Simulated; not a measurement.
Planning a run of the program on CsPb2Cl5 (I4/mcm). The input:

```yaml
crystal:
  lattice:
    - [-4.0535, 4.0535, 7.349]
    - [4.0535, -4.0535, 7.349]
    - [4.0535, 4.0535, -7.349]
  atoms:
    - { symbol: Cs, position: [0.25, 0.25, 0.0] }
    - { symbol: Cs, position: [0.75, 0.75, 0.0] }
    - { symbol: Pb, position: [0.33162, 0.16838, 0.5] }
    - { symbol: Pb, position: [0.16838, 0.66838, 0.83676] }
    - { symbol: Pb, position: [0.66838, 0.83162, 0.5] }
    - { symbol: Pb, position: [0.83162, 0.33162, 0.16324] }
    - { symbol: Cl, position: [0.2805, 0.4707, 0.5] }
    - { symbol: Cl, position: [0.4707, 0.9707, 0.1902] }
    - { symbol: Cl, position: [0.9707, 0.7805, 0.5] }
    - { symbol: Cl, position: [0.7805, 0.2805, 0.8098] }
    - { symbol: Cl, position: [0.2195, 0.7195, 0.1902] }
    - { symbol: Cl, position: [0.0293, 0.2195, 0.5] }
    - { symbol: Cl, position: [0.5293, 0.0293, 0.8098] }
    - { symbol: Cl, position: [0.7195, 0.5293, 0.5] }
    - { symbol: Cl, position: [0.0, 0.0, 0.0] }
    - { symbol: Cl, position: [0.5, 0.5, 0.0] }
kpoints:
  mp_grid: { grid: [2, 2, 2] }
  band_path:
    path:
      - [0.0, 0.0, 0.0]
      - [0.0, 0.0, 0.5]
      - [0.25, 0.25, 0.25]
      - [0.0, 0.5, 0.0]
      - [0.5, 0.5, -0.5]
      - [0.32605782, 0.67394218, -0.32605782]
      - [-0.32605782, 0.32605782, 0.32605782]
      - [-0.15211564, 0.15211564, 0.5]
      - [-0.260846256, 0.260846256, 0.260846256]
      - [0.0, 0.0, 0.35]
    npoints: 1
hamiltonian:
  xc: hse06
scf:
  occupations: { method: fixed }
  n_extra_bands: 9
output:
  eigenvalues: true
  write_density: true
  write_potential: true
  elf: true
  volumetric_format: npy
```

```sh
dft run input.yaml --threads 3 --pin off --max-ram 92160MiB --backend cuda --events-out ev --progress --plain --runs-dir out --devices 1 --max-vram 13GiB
```

Estimate wall time and host memory on 1 × NVIDIA H100 80GB HBM3 (shared by 6 runs) with 3 threads of AMD EPYC 7R13 (Zen 3), shared host.

It took 50 s; on shared hardware allow 25 s to 100 s. Peak host memory was 1.7 GiB. The sizes that set the cost: 9485 plane waves a state, 4 irreducible k points and 13 SCF cycles.

Exact exchange couples every pair of k points and filled bands, so it costs far more than a semilocal run.

[Paths, hosts, dates, memory and timing lines, banners, echoed tables and standing remarks are left out of the program output.]

[Logs are printed without paths, hosts, clocks, repeated set-up lines and the standing remarks that a program may print on its own settings, such as how far it seeks lower states.]

[Runs of the session that timed out or met a known fault of the program may be left out.]

[Cells called generated may have been cut or substituted from an entry of the Crystallography Open Database or the Materials Project.]

[Hosts, paths, dates, database ids (printed as entryN), source tags and the programs' standing remarks are cut or masked in the printed files.]
